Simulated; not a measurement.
# Band gap of Ta3SBr7 (layers cut from the bulk crystal) from density functionals to GW

Aim: the gap of Ta3SBr7 (layers cut from the bulk crystal) at several levels of theory on one structure, with the time that each takes.

Calculated with an electronic-structure code; density functionals, hybrids and G0W0, plane waves, PAW.

Report form: the programs' logs are mostly left out.

### Step 1. The structure

The cell holds 11 atoms: 1 S, 7 Br and 3 Ta. Cell: a = 6.968 Å, b = 6.968 Å, c = 30.100 Å, α = 90.0°, β = 90.0°, γ = 120.0°. It derives from Ta3SBr7. Vacuum lies along c.

The structure was relaxed with PBEsol-D3(BJ). The runs that relaxed it are not among those shown. Spin-orbit coupling is left out unless a step names it. The default PAW set here is soft_2. Its files were made with PBE. The Coulomb interaction is cut off across the vacuum.

### Step 2. PBEsol on the 3×3×1 mesh

Levels along a band path and on the mesh show where this functional puts the band edges.

This step: DFT, PBEsol, plane waves, PAW.

Contents of input.yaml:

```yaml
crystal:
  lattice:
    - [6.9677561323, 0.0006758079, 0.0]
    - [-3.4844726573, 6.0339105293, 0.0]
    - [0.0, 0.0, 30.1]
  atoms:
    - { symbol: S, position: [0.3556310482, 0.6443689518, 0.4427540215] }
    - { symbol: Br, position: [0.3621912545, 0.1476464251, 0.453756065] }
    - { symbol: Br, position: [0.8523535749, 0.6378087455, 0.453756065] }
    - { symbol: Br, position: [0.8523606638, 0.1476393362, 0.4537533043] }
    - { symbol: Ta, position: [0.2198581253, 0.7801418747, 0.5004988422] }
    - { symbol: Ta, position: [0.627176084, 0.7801413675, 0.500498784] }
    - { symbol: Ta, position: [0.2198586325, 0.372823916, 0.500498784] }
    - { symbol: Br, position: [0.02229874, 0.97770126, 0.5464805061] }
    - { symbol: Br, position: [0.0156077695, 0.4743577109, 0.557244371] }
    - { symbol: Br, position: [0.5256422891, 0.9843922305, 0.557244371] }
    - { symbol: Br, position: [0.5256387583, 0.4743612417, 0.5572459785] }
  periodic: [true, true, false]
kpoints:
  mp_grid: { grid: [3, 3, 1] }
  band_path:
    path:
      - [0, 0, 0]
      - [0.5, 0, 0]
      - [0.3333333333333, 0.3333333333333, 0]
      - [0, 0, 0]
    npoints: 10
hamiltonian:
  xc: pbesol
scf:
  occupations: { method: fermi_dirac, width: 0.02 }
  n_extra_bands: 7
output:
  eigenvalues: true
  forces: true
  stress: true
  write_density: true
  write_potential: true
  elf: true
  volumetric_format: npy
```

Command:

```bash
> dft run input.yaml --threads 8 --pin off --max-ram 17510MiB --backend cpu --events-out ev --progress --plain --runs-dir out
```

Wall time 16 s (8 threads of Arm Neoverse V2, shared host); peak memory 3.9 GiB.

Numbers from this step:

| Item | Value |
| --- | --- |
| filled bands | 47 |
| gap | 0.8747 eV |
| valence top at | M |
| conduction bottom at | M |
| least direct gap | 0.8747 eV |
| cell height | 30.1 Å |
| thickness between outer atoms | 3.446 Å |
| ionisation potential (top face) | 4.623 eV |
| electron affinity (top face) | 3.748 eV |

Over mesh and path the gap is 0.875 eV, direct, at k = (0.500, 0.000, 0.000). On the 3×3×1 mesh alone the same run gives 0.946 eV, so that mesh misses an edge of PBEsol: 0.946 − 0.875 = +0.071 eV. The program's warnings for this run: structure snapped to symmetry.

### Step 3. PBEsol+SOC on the 3×3×1 mesh

This run has two-component orbitals with spin-orbit coupling.

This step: DFT, PBEsol with spin-orbit coupling, plane waves, PAW.

input.yaml, as its differences from that of step 2:

```diff
@@ -21,8 +21,4 @@
   band_path:
-    path:
-      - [0, 0, 0]
-      - [0.5, 0, 0]
-      - [0.3333333333333, 0.3333333333333, 0]
-      - [0, 0, 0]
-    npoints: 10
+    path: [[0.0, 0.0, 0.0], [0.5, 0.0, 0.0], [0.3333333333, 0.3333333333, 0.0]]
+    npoints: 1
 hamiltonian:
@@ -31,3 +27,6 @@
   occupations: { method: fermi_dirac, width: 0.02 }
-  n_extra_bands: 7
+  n_extra_bands: 14
+magnetization:
+  noncollinear: true
+  spin_orbit: true
 output:
@@ -36,5 +35 @@
   stress: true
-  write_density: true
-  write_potential: true
-  elf: true
-  volumetric_format: npy
```

Elapsed: 52 s, on 8 threads; peak memory 6.3 GiB.

This step gave:

```
gap                             : 0.8825 eV
valence top at                  : M
conduction bottom at            : M
least direct gap                : 0.8825 eV
cell height                     : 30.1 Å
thickness between outer atoms   : 3.446 Å
ionisation potential (top face) : 4.615 eV
electron affinity (top face)    : 3.733 eV
```

Over mesh and listed points the gap is 0.882 eV, direct, at k = (0.500, 0.000, 0.000). On the 3×3×1 mesh alone the same run gives 0.918 eV, so that mesh misses an edge of PBEsol+SOC: 0.918 − 0.882 = +0.036 eV. PBEsol+SOC against PBEsol: 0.882 − 0.875 = +0.007 eV, with the same mesh, set of files (read in its fully relativistic form for the spin-orbit run) and cutoff, and both edges at the same k points. The spin-orbit run sees mesh and listed points alone, so its gap is an upper bound: the coupling can move an edge off these points, the more so as this crystal has no centre of inversion, and the change over the zone, its sign included where it is small, is not known. The program's warnings for this run: structure snapped to symmetry.

### Step 4. HSE06 on the 3×3×1 mesh

HSE06 mixes in a quarter of exact exchange at short range.

This step: DFT, HSE06, plane waves, PAW.

input.yaml, as its differences from that of step 3:

```diff
@@ -24,12 +24,11 @@
 hamiltonian:
-  xc: pbesol
+  xc: hse06
 scf:
-  occupations: { method: fermi_dirac, width: 0.02 }
-  n_extra_bands: 14
-magnetization:
-  noncollinear: true
-  spin_orbit: true
+  occupations: { method: fixed }
+  n_extra_bands: 7
 output:
   eigenvalues: true
-  forces: true
-  stress: true
+  write_density: true
+  write_potential: true
+  elf: true
+  volumetric_format: npy
```

Run time: 4.9 min. Hardware: 8 threads; peak memory 16 GiB; 28 min of CPU time.

Numbers from this step:

| Quantity | Value |
| --- | --- |
| gap | 1.653 eV |
| valence top at | M |
| conduction bottom at | M |
| least direct gap | 1.653 eV |
| ionisation potential (top face) | 5.066 eV |
| electron affinity (top face) | 3.413 eV |
| exact-exchange fraction | 0.25 |

Over mesh and listed points the gap is 1.653 eV, direct, at k = (0.500, 0.000, 0.000). On the 3×3×1 mesh alone the same run gives 1.738 eV, so that mesh misses an edge of HSE06: 1.738 − 1.653 = +0.085 eV. HSE06 against PBEsol: 1.653 − 0.875 = +0.778 eV, with the same mesh, files and cutoff, and both edges at the same k points. The program's warnings for this run: structure snapped to symmetry; xc potential rough in thin density.

### Step 5. G0W0@PBEsol, 3×3×1 mesh, 1016 empty bands, screening to 50 eV

G0W0 replaces the xc potential by a self-energy built once from the orbitals of the start. Levels are corrected in the window of bands that the input names, at points of the mesh.

This step: G0W0 on PBEsol, plane waves, PAW.

input.yaml, as its differences from that of step 4:

```diff
@@ -20,15 +20,12 @@
   mp_grid: { grid: [3, 3, 1] }
-  band_path:
-    path: [[0.0, 0.0, 0.0], [0.5, 0.0, 0.0], [0.3333333333, 0.3333333333, 0.0]]
-    npoints: 1
 hamiltonian:
-  xc: hse06
+  xc: pbesol
 scf:
   occupations: { method: fixed }
-  n_extra_bands: 7
-output:
-  eigenvalues: true
-  write_density: true
-  write_potential: true
-  elf: true
-  volumetric_format: npy
+  convergence: { dr2_threshold: 1.0e-10 }
+gw:
+  n_empty_bands: 1016
+  ecut_chi: 50.0
+  qp_bands: [v3, c3]
+  qp_kpoints: band_edges
+  screening: { model: contour_deformation }
```

Wall time 8.7 min (8 threads); peak memory 9 GiB.

This step gave:

* bands summed: 1063
* plane waves in the screening matrix: 989
* G0W0 gap over the corrected points: 1.925 eV
* k of the valence top: 0.3333, 0.3333, 0
* k of the conduction bottom: 0, 0.3333, 0
* starting gap on the mesh: 0.9465 eV
* Z at the valence top: 0.7149
* Z at the conduction bottom: 0.7169
* least direct G0W0 gap over the corrected points: 1.981 eV

Over all 3 irreducible mesh points the G0W0 gap is 1.925 eV, from k = (0.333, 0.333, 0.000) to k = (0.000, 0.333, 0.000). The PBEsol gap of this run on the mesh is 0.946 eV. The two states that bound the G0W0 gap lie that far apart at the start, so the correction of the gap is 1.925 − 0.946 = +0.979 eV. The program's warnings for this run: structure snapped to symmetry. The program marks 8 of the 18 corrected levels as in doubt (energies apart, Σc rises), among them the conduction bottom.

### Step 6. Gap and time by level

Each gap is the least one over the points named; times are wall times on shared hosts, not benchmarks. A G0W0 time includes the run's own self-consistent start. Runs with listed points see these and the mesh alone, so an edge that moves elsewhere is missed. Rows marked * are further runs, not shown as steps, whose inputs differ from the G0W0 step on the same start in the columns given; solver thresholds can differ too. Rows marked ? have an edge level that the program doubts.

```
        level   mesh       files, cutoff  bands summed, screening                         points  gap (eV)            valence top      conduction bottom  least direct gap (eV)     time
       PBEsol  3×3×1  soft_2 PAW, 420 eV                        -                  mesh and path     0.875  (0.500, 0.000, 0.000)  (0.500, 0.000, 0.000)                  0.875     16 s
   PBEsol+SOC  3×3×1  soft_2 PAW, 420 eV                        -         mesh and listed points     0.882  (0.500, 0.000, 0.000)  (0.500, 0.000, 0.000)                  0.882     52 s
        HSE06  3×3×1  soft_2 PAW, 420 eV                        -         mesh and listed points     1.653  (0.500, 0.000, 0.000)  (0.500, 0.000, 0.000)                  1.653  4.9 min
G0W0@PBEsol*?  3×3×1  soft_2 PAW, 420 eV               472, 28 eV  all 3 irreducible mesh points     2.165  (0.333, 0.333, 0.000)  (0.000, 0.333, 0.000)                  2.191  2.1 min
 G0W0@PBEsol?  3×3×1  soft_2 PAW, 420 eV              1063, 50 eV  all 3 irreducible mesh points     1.925  (0.333, 0.333, 0.000)  (0.000, 0.333, 0.000)                  1.981  8.7 min
```

### Step 7. Results

* PBEsol, over mesh and path: 0.875 eV
* PBEsol+SOC, over mesh and listed points: 0.882 eV
* HSE06, over mesh and listed points: 1.653 eV
* G0W0@PBEsol (1063 bands, 3×3×1), over all 3 irreducible mesh points: 1.925 eV
* known limits: finite bands, screening cutoff and k mesh; no spin-orbit coupling in G0W0; screening cutoff under 40 eV in some runs

In words: The rows run from 0.875 eV (PBEsol) to 2.165 eV (G0W0@PBEsol (472 bands, 3×3×1)). They differ in bands and screening cutoff of G0W0 and the points over which the gap was sought as well as in level, so only pairs that share these are like for like. PBEsol+SOC against PBEsol: 0.882 − 0.875 = +0.007 eV, with the same mesh, set of files (read in its fully relativistic form for the spin-orbit run) and cutoff, and both edges at the same k points. The spin-orbit run sees mesh and listed points alone, so its gap is an upper bound: the coupling can move an edge off these points, the more so as this crystal has no centre of inversion, and the change over the zone, its sign included where it is small, is not known. HSE06 against PBEsol: 1.653 − 0.875 = +0.778 eV, with the same mesh, files and cutoff, and both edges at the same k points. G0W0@PBEsol (1063 bands, 3×3×1) moves the gap of its own start on the mesh by 1.925 − 0.946 = +0.979 eV, between the same two levels. Over mesh and path, PBEsol puts the valence top at k = (0.500, 0.000, 0.000) and conduction bottom at k = (0.500, 0.000, 0.000), where no G0W0 correction was computed. The G0W0 gap over the whole zone is therefore not known from this run; at its settings it can only be equal to or under the 1.925 eV found, and no correction is carried over from another point. For the start itself the gap is 0.875 eV over mesh and path and 0.946 eV on the mesh of the G0W0 run. What spin-orbit coupling does to the G0W0 levels was not computed, so no sum with the G0W0 gap is formed. For G0W0@PBEsol: from 472 bands and 28 eV to 1063 bands and 50 eV the gap moves by 1.925 − 2.165 = −0.240 eV; bands and screening cutoff rise together, so their parts are not told apart. Two runs can't test a law of convergence, so the limit is not known. For G0W0@PBEsol (1063 bands, 3×3×1): the program's warnings for this run: structure snapped to symmetry. The program marks 8 of the 18 corrected levels as in doubt (energies apart, Σc rises), among them the conduction bottom. For the further run with 472 bands on the 3×3×1 mesh, the program warns: structure snapped to symmetry. The G0W0 runs are scalar-relativistic. No pair of G0W0 runs that differ in the mesh alone is shown (3×3×1 is a supercell whose nearest images lie 21 Å apart), so the error from the mesh is not known here. G0W0 is shown with one set of atomic data (soft_2 PAW), so the error from the files is not known here. A screening cutoff under 40 eV is crude: G0W0@PBEsol with 472 bands at 28 eV.

[Paths, hosts, dates, memory and timing lines, banners, echoed tables and standing remarks are left out of the program output.]

[Logs are printed without paths, hosts, clocks, repeated set-up lines and the standing remarks that a program may print on its own settings, such as how far it seeks lower states.]

[Runs of the session that timed out or met a known fault of the program may be left out.]

[Cells called generated may have been cut or substituted from an entry of the Crystallography Open Database or the Materials Project.]

[Hosts, paths, dates, database ids (printed as entryN), source tags and the programs' standing remarks are cut or masked in the printed files.]
